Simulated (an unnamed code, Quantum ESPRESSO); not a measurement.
# MgO (P-6m2): zone-centre phonons, part 2 of 3

Wanted: the vibrations of MgO (P-6m2) at Γ, by two programs.

Quantum ESPRESSO 7.5; DFT LDA, scalar-relativistic, plane waves, PseudoDojo norm-conserving pseudopotentials.

So far. Step 2 (A probe with smearing): A gap of 3.0 eV opens on this mesh, so the crystal is taken as an insulator; the start stands at -9.4 GPa. Step 4 (Ground state): The cell stands at -0.056 GPa, close enough for phonons. The relaxed cell has a = 2.871, c = 2.624 Å (conventional setting).

## Step 5: Zone-centre response

At q = 0 one unit cell holds all displacements; symmetry groups them into irreducible representations that are solved one by one. The response to a field gives ε∞ and the Born charges, which polar modes need.

Contents of ph.in:

```
phonons
&INPUTPH
  prefix = 'x'
  outdir = './tmp'
  fildyn = 'g.dyn'
  tr2_ph = 1.0d-18
  epsil  = .true.
/
0.000000000 0.000000000 0.000000000
```

Command:

```console
$ OMP_NUM_THREADS=1 mpirun -n 4 ph.x -nk 4 -in ph.in > ph.out
```

The log of the run:

```text
[banners, grids, parts of the stress and lines that vanish by symmetry left out]
[banner, memory and clock lines left out]
Program PHONON v.7.5

     ./tmp/x.save/

     IMPORTANT: XC functional enforced from input :
     Exchange-correlation= PW
                           (   1   4   0   0   0   0   0)
     Any further DFT definition will be discarded
     Please, verify this is what you really want

     G-vector sticks info

     Reading collected, re-writing distributed wavefunctions in ./tmp/

     Number and degeneracy of irreps per q-point
       N         xq(1)         xq(2)         xq(3)   N irreps
       1   0.000000000   0.000000000   0.000000000       4
        2   2   1   1

     Calculation of q =    0.0000000   0.0000000   0.0000000

     phonons

     bravais-lattice index     =            0
     lattice parameter (alat)  =       5.4255  a.u.
     unit-cell volume          =     126.3986 (a.u.)^3
     number of atoms/cell      =            2
     number of atomic types    =            2
     kinetic-energy cut-off    =      84.0000  Ry
     charge density cut-off    =     336.0000  Ry
     convergence threshold     =      1.0E-18
     beta                      =       0.7000
     number of iterations used =            4
     Exchange-correlation= PW
                           (   1   4   0   0   0   0   0)

     celldm(1)=    5.42547  celldm(2)=    0.00000  celldm(3)=    0.00000
     celldm(4)=    0.00000  celldm(5)=    0.00000  celldm(6)=    0.00000

     crystal axes: (cart. coord. in units of alat)
               a(1) = (  1.0000  0.0000  0.0000 )
               a(2) = ( -0.5000  0.8660  0.0000 )
               a(3) = (  0.0000  0.0000  0.9139 )

     reciprocal axes: (cart. coord. in units 2 pi/alat)
               b(1) = (  1.0000  0.5774 -0.0000 )
               b(2) = (  0.0000  1.1547  0.0000 )
               b(3) = (  0.0000 -0.0000  1.0942 )

     Atoms inside the unit cell:

     Cartesian axes

     site n.  atom      mass           positions (alat units)
        1  Mg     24.3050   tau(    1) = (    0.00000    0.00000    0.00000  )
        2  O      15.9990   tau(    2) = (   -0.00000    0.57735    0.45695  )

     Computing dynamical matrix for
                    q = (   0.0000000   0.0000000   0.0000000 )

     13 Sym.Ops. (with q -> -q+G )

     G cutoff =  250.5272  (  13121 G-vectors)     FFT grid: ( 32, 32, 30)
     number of k points=    60
                       cart. coord. in units 2pi/alat
        k(    1) = (   0.0000000   0.0000000   0.0000000), wk =   0.0030864
        k(    2) = (   0.0000000   0.0000000   0.1367764), wk =   0.0061728
        k(    3) = (   0.0000000   0.0000000   0.2735529), wk =   0.0061728
        [... further k-points left out ...]

     PseudoPot. # 1 for Mg read from file:
     ./pseudo/Mg.upf
     Pseudo is Norm-conserving, Zval = 10.0
     Using radial grid of 1510 points,  4 beta functions with:
                l(1) =   0
                l(2) =   0
                l(3) =   1
                l(4) =   1

     PseudoPot. # 2 for O  read from file:
     ./pseudo/O.upf
     Pseudo is Norm-conserving + core correction, Zval =  6.0
     Using radial grid of  926 points,  5 beta functions with:
                l(1) =   0
                l(2) =   0
                l(3) =   1
                l(4) =   1
                l(5) =   2

     Mode symmetry, D_3h (-62m) point group:

     Electric field:
     Dielectric constant
     Born effective charges as d Force / d E

     Atomic displacements:
     There are    4 irreducible representations

     Representation     1      2 modes -  To be done

     Representation     2      2 modes -  To be done

     Representation     3      1 modes -  To be done

     Representation     4      1 modes -  To be done

     Alpha used in Ewald sum =   2.8000

     Electric Fields Calculation

      thresh= 1.000E-02 alpha_mix =  0.700 |ddv_scf|^2 =  4.120E-08

      thresh= 2.030E-05 alpha_mix =  0.700 |ddv_scf|^2 =  3.603E-10

      thresh= 1.898E-06 alpha_mix =  0.700 |ddv_scf|^2 =  2.279E-11

      thresh= 4.774E-07 alpha_mix =  0.700 |ddv_scf|^2 =  3.920E-13

      thresh= 6.261E-08 alpha_mix =  0.700 |ddv_scf|^2 =  2.319E-15

      thresh= 4.815E-09 alpha_mix =  0.700 |ddv_scf|^2 =  8.524E-18

      thresh= 2.920E-10 alpha_mix =  0.700 |ddv_scf|^2 =  3.289E-19

     End of electric fields calculation

          Dielectric constant in cartesian axis

          (       3.351598717       0.000000000       0.000000000 )
          (       0.000000000       3.351598717      -0.000000000 )
          (       0.000000000      -0.000000000       3.433841320 )

          Effective charges (d Force / dE) in cartesian axis without acoustic sum rule applied (asr)

           atom    1  Mg    Mean Z*:        2.01439
      Ex  (        1.97556       -0.00000        0.00000 )
      Ey  (        0.00000        1.97556       -0.00000 )
      Ez  (        0.00000        0.00000        2.09204 )
           atom    2  O     Mean Z*:       -2.01561
      Ex  (       -1.97528        0.00000        0.00000 )
      Ey  (        0.00000       -1.97528        0.00000 )
      Ez  (        0.00000        0.00000       -2.09627 )

          Effective charges Sum: Mean:       -0.00123
              0.00027        0.00000        0.00000
             -0.00000        0.00027        0.00000
              0.00000        0.00000       -0.00423

          Effective charges (d Force / dE) in cartesian axis with asr applied:
           atom    1  Mg    Mean Z*:        2.01500
      E*x (        1.97542       -0.00000        0.00000 )
      E*y (        0.00000        1.97542       -0.00000 )
      E*z (        0.00000        0.00000        2.09416 )
           atom    2  O     Mean Z*:       -2.01500
      E*x (       -1.97542        0.00000        0.00000 )
      E*y (       -0.00000       -1.97542        0.00000 )
      E*z (        0.00000       -0.00000       -2.09416 )

     Representation #   1 modes #   1   2

     Self-consistent Calculation

      thresh= 1.000E-02 alpha_mix =  0.700 |ddv_scf|^2 =  4.001E-06

      thresh= 2.000E-04 alpha_mix =  0.700 |ddv_scf|^2 =  2.449E-08

      thresh= 1.565E-05 alpha_mix =  0.700 |ddv_scf|^2 =  4.235E-10

      thresh= 2.058E-06 alpha_mix =  0.700 |ddv_scf|^2 =  4.930E-12

      thresh= 2.220E-07 alpha_mix =  0.700 |ddv_scf|^2 =  6.115E-15

      thresh= 7.820E-09 alpha_mix =  0.700 |ddv_scf|^2 =  1.393E-16

      thresh= 1.180E-09 alpha_mix =  0.700 |ddv_scf|^2 =  3.615E-19

     End of self-consistent calculation

     Convergence has been achieved

     Representation #   2 modes #   3   4

     Self-consistent Calculation

[...]
End of self-consistent calculation

     Convergence has been achieved

     Representation #   3 mode #   5

     Self-consistent Calculation

[...]
End of self-consistent calculation

     Convergence has been achieved

     Representation #   4 mode #   6

     Self-consistent Calculation

[...]
thresh= 4.007E-04 alpha_mix =  0.700 |ddv_scf|^2 =  1.201E-07

      thresh= 3.466E-05 alpha_mix =  0.700 |ddv_scf|^2 =  1.799E-09

      thresh= 4.241E-06 alpha_mix =  0.700 |ddv_scf|^2 =  1.685E-11

      thresh= 4.105E-07 alpha_mix =  0.700 |ddv_scf|^2 =  2.311E-14

      thresh= 1.520E-08 alpha_mix =  0.700 |ddv_scf|^2 =  4.895E-16

      thresh= 2.212E-09 alpha_mix =  0.700 |ddv_scf|^2 =  1.153E-18

      thresh= 1.074E-10 alpha_mix =  0.700 |ddv_scf|^2 =  5.475E-20

     End of self-consistent calculation

     Convergence has been achieved

     Number of q in the star =    1
     List of q in the star:
          1   0.000000000   0.000000000   0.000000000

          Dielectric constant in cartesian axis

          (       3.351598717       0.000000000       0.000000000 )
          (       0.000000000       3.351598717      -0.000000000 )
          (       0.000000000      -0.000000000       3.433841320 )

          Effective charges (d Force / dE) in cartesian axis without acoustic sum rule applied (asr)

           atom    1  Mg    Mean Z*:        2.01439
      Ex  (        1.97556       -0.00000        0.00000 )
      Ey  (        0.00000        1.97556       -0.00000 )
      Ez  (        0.00000        0.00000        2.09204 )
           atom    2  O     Mean Z*:       -2.01561
      Ex  (       -1.97528        0.00000        0.00000 )
      Ey  (        0.00000       -1.97528        0.00000 )
      Ez  (        0.00000        0.00000       -2.09627 )

          Effective charges Sum: Mean:       -0.00123
              0.00027        0.00000        0.00000
             -0.00000        0.00027        0.00000
              0.00000        0.00000       -0.00423

          Effective charges (d Force / dE) in cartesian axis with asr applied:
           atom    1  Mg    Mean Z*:        2.01500
      E*x (        1.97542       -0.00000        0.00000 )
      E*y (        0.00000        1.97542       -0.00000 )
      E*z (        0.00000        0.00000        2.09416 )
           atom    2  O     Mean Z*:       -2.01500
      E*x (       -1.97542        0.00000        0.00000 )
      E*y (       -0.00000       -1.97542        0.00000 )
      E*z (        0.00000       -0.00000       -2.09416 )

     Diagonalizing the dynamical matrix

     q = (    0.000000000   0.000000000   0.000000000 )

 **************************************************************************
     freq (    1) =       0.273289 [THz] =       9.115924 [cm-1]
     freq (    2) =       0.273289 [THz] =       9.115924 [cm-1]
     freq (    3) =       0.446511 [THz] =      14.894012 [cm-1]
     freq (    4) =      10.389948 [THz] =     346.571373 [cm-1]
     freq (    5) =      10.389948 [THz] =     346.571373 [cm-1]
     freq (    6) =      10.742496 [THz] =     358.331095 [cm-1]
 **************************************************************************

     Mode symmetry, D_3h (-62m) point group:

     freq (   1-   2) =          9.1  [cm-1]   --> E'              I+R
     freq (   3-   3) =         14.9  [cm-1]   --> A''2            I
     freq (   4-   5) =        346.6  [cm-1]   --> E'              I+R
     freq (   6-   6) =        358.3  [cm-1]   --> A''2            I
```

Numbers from this step:

```
miss of the charge sum rule                                       : 0.004230 e
largest acoustic frequency at the zone centre before the sum rule : 14.89 cm⁻¹
highest optical zone-centre mode (no LO-TO term)                  : 358.3 cm⁻¹
lowest optical zone-centre mode                                   : 346.6 cm⁻¹
mean high-frequency dielectric constant                           : 3.379
largest Born charge in size (third of the trace)                  : 2.016 e
```

Born charge (rows field, columns displacement), before the sum rule (e), principal values of the symmetric part by kind of site:

```csv
atom,atoms with these values,low,middle,high,mean
Mg1,1,1.98,1.98,2.09,2.01
O2,1,-2.10,-1.98,-1.98,-2.02
```

In full for Mg1:

```
1.98 0.00 0.00
0.00 1.98 0.00
0.00 0.00 2.09
```

High-frequency dielectric tensor:

```
3.35 0.00 0.00
0.00 3.35 0.00
0.00 0.00 3.43
```

The acoustic modes at Γ come out as far as 14.9 cm⁻¹ from zero, where they should vanish, a sizeable error of basis and grid; the Born charges miss their sum rule by 0.0042 e, which is good.

## Step 6: Modes with the sum rule

A rigid shift of the crystal must cost nothing, but grids and finite bases break this; the acoustic sum rule is imposed before the matrix is diagonalised again. With Born charges the intensities follow, and the static dielectric tensor.

Contents of dynmat.in:

```
&INPUT
  fildyn = 'g.dyn'
  asr    = 'simple'
  fileig = 'dynmat.eig'
  lperm  = .true.
/
```

Command:

```console
$ dynmat.x -in dynmat.in > dynmat.out
```

The log of the run:

```text
[banner, memory and clock lines left out]
Program DYNMAT v.7.5

     Reading Dynamical Matrix from file g.dyn
     ...Force constants read
     ...epsilon and Z* read
     A direction for q was not specified:TO-LO splitting will be absent

     Polarizability (A^3 units)
     multiply by 0.557723 for Clausius-Mossotti correction
         3.505090    0.000000    0.000000
         0.000000    3.505090   -0.000000
         0.000000   -0.000000    3.627674

     IR activities are in (D/A)^2/amu units

# mode   [cm-1]    [THz]      IR
    1     -0.00   -0.0000    0.0000
    2     -0.00   -0.0000    0.0000
    3     -0.00   -0.0000    0.0000
    4    346.49   10.3874    9.3314
    5    346.49   10.3874    9.3314
    6    358.14   10.7367   10.4869

Electronic dielectric permittivity tensor (relative, adimensional)
         3.351599    0.000000    0.000000
         0.000000    3.351599   -0.000000
         0.000000   -0.000000    3.433841

 ... with zone-center polar mode contributions
        12.202334    0.000000    0.000000
         0.000000   12.202334    0.000000
         0.000000    0.000000   12.743847
```

Numbers from this step:

* highest optical zone-centre mode (no LO-TO term): 358.1 cm⁻¹
* lowest optical zone-centre mode: 346.5 cm⁻¹
* mean static dielectric constant: 12.38

Unit eigenvectors of the mass-weighted matrix after the sum rule; no LO-TO term. The modes at Γ (shares of kinetic energy by element, %):

```csv
mode,frequency (cm⁻¹),symmetry,Mg %,O %
1,0.0,acoustic,60,40
2,0.0,acoustic,60,40
3,0.0,acoustic,60,40
4,346.5,E',40,60
5,346.5,E',40,60
6,358.1,A''2,40,60
```

Displacements in mode 4 (346.5 cm⁻¹), the largest set to 1:
```
Mg1  0.00 -0.66  0.00
O2   0.00  1.00  0.00
```

Displacements in mode 6 (358.1 cm⁻¹), the largest set to 1:
```
Mg1  0.00  0.00 -0.66
O2   0.00  0.00  1.00
```

Degenerate modes summed, no LO-TO term. Infrared lines, with heights relative to the strongest:

```csv
position (cm⁻¹),lines merged,label,"IR intensity, relative"
346,2,E',100
358,1,A''2,56
```

Static dielectric tensor (ions relaxed, fixed cell):

```
12.20  0.00  0.00
 0.00 12.20  0.00
 0.00  0.00 12.74
```

The rule moves no optical mode by more than 0.2 cm⁻¹.

## Step 7: Sum rules set otherwise: a sum rule for molecules or wires on a crystal

This rule also removes rotations, which suits molecules and not a crystal; it is tried to see the harm.

Contents of dynmat.in:

```
&INPUT
  fildyn = 'g.dyn'
  asr    = 'zero-dim'
  fileig = 'dynmat.eig'
  lperm  = .true.
/
```

Command:

```console
$ dynmat.x -in dynmat.in > dynmat.out
```

The log of the run:

```text
[banner, memory and clock lines left out]
Program DYNMAT v.7.5

     Reading Dynamical Matrix from file g.dyn
     ...Force constants read
     ...epsilon and Z* read
     Acoustic Sum Rule: || Z*(ASR) - Z*(orig)|| =    4.025340E+00
     Acoustic Sum Rule: ||dyn(ASR) - dyn(orig)||=    2.536406E-01
     A direction for q was not specified:TO-LO splitting will be absent

     Polarizability (A^3 units)
     multiply by 0.557723 for Clausius-Mossotti correction
         3.505090    0.000000    0.000000
         0.000000    3.505090   -0.000000
         0.000000   -0.000000    3.627674

     IR activities are in (D/A)^2/amu units

# mode   [cm-1]    [THz]      IR
    1     -0.00   -0.0000    0.0000
    2     -0.00   -0.0000    0.0000
    3      0.00    0.0000    0.0000
    4      0.00    0.0000    0.0000
    5      0.00    0.0000    0.0000
    6    351.22   10.5294    9.7764

Electronic dielectric permittivity tensor (relative, adimensional)
         3.351599    0.000000    0.000000
         0.000000    3.351599   -0.000000
         0.000000   -0.000000    3.433841

 ... with zone-center polar mode contributions
         3.351599   -0.000000   -0.000000
        -0.000000    8.647696    4.443595
        -0.000000    4.443595    7.162159
```

The program raised no error, yet the settings are not those of a careful run.

The fault: a sum rule for molecules or wires on a crystal; 2 optical modes are projected out to zero frequency, as if they were rotations, and the static dielectric tensor is spoilt.

For a crystal the rule has to be 'simple' or 'crystal'.

Zone-centre frequencies as printed; negative means imaginary. Modes:

```csv
mode,frequency (cm⁻¹)
1,0
2,0
3,0
4,0
5,0
6,351.2
```

## Step 8: Sum rules set otherwise (asr crystal)

The rule can be imposed in more than one way; the choices should agree where the raw error is small.

Contents of dynmat.in:

```
&INPUT
  fildyn = 'g.dyn'
  asr    = 'crystal'
  fileig = 'dynmat.eig'
  lperm  = .true.
/
```

Command:

```console
$ dynmat.x -in dynmat.in > dynmat.out
```

The log of the run:

```text
[banner, memory and clock lines left out]
Program DYNMAT v.7.5

     Reading Dynamical Matrix from file g.dyn
     ...Force constants read
     ...epsilon and Z* read
     Acoustic Sum Rule: || Z*(ASR) - Z*(orig)|| =    3.003144E-03
     Acoustic Sum Rule: ||dyn(ASR) - dyn(orig)||=    6.896370E-04
     A direction for q was not specified:TO-LO splitting will be absent

     Polarizability (A^3 units)
     multiply by 0.557723 for Clausius-Mossotti correction
         3.505090    0.000000    0.000000
         0.000000    3.505090   -0.000000
         0.000000   -0.000000    3.627674

     IR activities are in (D/A)^2/amu units

# mode   [cm-1]    [THz]      IR
    1     -0.00   -0.0000    0.0000
    2      0.00    0.0000    0.0000
    3      0.00    0.0000    0.0000
    4    346.61   10.3912    9.3314
    5    346.61   10.3912    9.3314
    6    358.46   10.7464   10.4869

Electronic dielectric permittivity tensor (relative, adimensional)
         3.351599    0.000000    0.000000
         0.000000    3.351599   -0.000000
         0.000000   -0.000000    3.433841

 ... with zone-center polar mode contributions
        12.195938    0.000000    0.000000
         0.000000   12.195938    0.000000
         0.000000    0.000000   12.727037
```

This step gave:

- highest optical zone-centre mode (no LO-TO term): 358.5 cm⁻¹
- lowest optical zone-centre mode: 346.6 cm⁻¹
- mean static dielectric constant: 12.37

Zone-centre frequencies as printed; negative means imaginary. Modes:

```csv
mode,frequency (cm⁻¹)
1,0
2,0
3,0
4,346.6
5,346.6
6,358.5
```

Against the first rule no mode moves by more than 0.4 cm⁻¹.

## Step 9: Modes along a direction of q (1 0 0)

A longitudinal polar mode sets up a macroscopic field that stiffens it; the term hangs on the direction from which q goes to zero.

Contents of dynmat.in:

```
&INPUT
  fildyn = 'g.dyn'
  asr    = 'simple'
  fileig = 'dynmat.eig'
  q(1)   = 1.0
  q(2)   = 0.0
  q(3)   = 0.0
/
```

Command:

```console
$ dynmat.x -in dynmat.in > dynmat.out
```

The log of the run:

```text
[banner, memory and clock lines left out]
Program DYNMAT v.7.5

     Reading Dynamical Matrix from file g.dyn
     ...Force constants read
     ...epsilon and Z* read

     Polarizability (A^3 units)
     multiply by 0.557723 for Clausius-Mossotti correction
         3.505090    0.000000    0.000000
         0.000000    3.505090   -0.000000
         0.000000   -0.000000    3.627674

     IR activities are in (D/A)^2/amu units

# mode   [cm-1]    [THz]      IR
    1     -0.00   -0.0000    0.0000
    2     -0.00   -0.0000    0.0000
    3     -0.00   -0.0000    0.0000
    4    346.49   10.3874    9.3314
    5    358.14   10.7367   10.4869
    6    661.12   19.8200    9.3314
```

This step gave:

| Property | Result |
| --- | --- |
| highest mode moved by the LO-TO term | 661.1 cm⁻¹ |

Zone-centre frequencies as printed; negative means imaginary. Modes:

```csv
mode,frequency (cm⁻¹)
1,0
2,0
3,0
4,346.5
5,358.1
6,661.1
```

The field moves one mode, from 346 to 661 cm⁻¹; the others stay.

## Step 10: Modes along a direction of q (0 0 1)

Contents of dynmat.in:

```
&INPUT
  fildyn = 'g.dyn'
  asr    = 'simple'
  fileig = 'dynmat.eig'
  q(1)   = 0.0
  q(2)   = 0.0
  q(3)   = 1.0
/
```

Command:

```console
$ dynmat.x -in dynmat.in > dynmat.out
```

The log of the run:

```text
[banner, memory and clock lines left out]
Program DYNMAT v.7.5

     Reading Dynamical Matrix from file g.dyn
     ...Force constants read
     ...epsilon and Z* read

     Polarizability (A^3 units)
     multiply by 0.557723 for Clausius-Mossotti correction
         3.505090    0.000000    0.000000
         0.000000    3.505090   -0.000000
         0.000000   -0.000000    3.627674

     IR activities are in (D/A)^2/amu units

# mode   [cm-1]    [THz]      IR
    1     -0.00   -0.0000    0.0000
    2     -0.00   -0.0000    0.0000
    3     -0.00   -0.0000    0.0000
    4    346.49   10.3874    9.3314
    5    346.49   10.3874    9.3314
    6    689.94   20.6839   10.4869
```

This step gave:

```yaml
highest_mode_moved_by_the_lo_to_term: 689.9 cm⁻¹
```

Zone-centre frequencies as printed; negative means imaginary. Modes:

```csv
mode,frequency (cm⁻¹)
1,0
2,0
3,0
4,346.5
5,346.5
6,689.9
```

The field moves one mode, from 358 to 690 cm⁻¹; the others stay.

[end of part 2 of 3]

[Host names and launcher messages were left out of these logs when they were recorded.]

[Logs are printed without paths, hosts, clocks, repeated set-up lines and the standing remarks that a program may print on its own settings, such as how far it seeks lower states.]

[Hosts, paths, dates, database ids (printed as entryN), source tags and the programs' standing remarks are cut or masked in the printed files.]
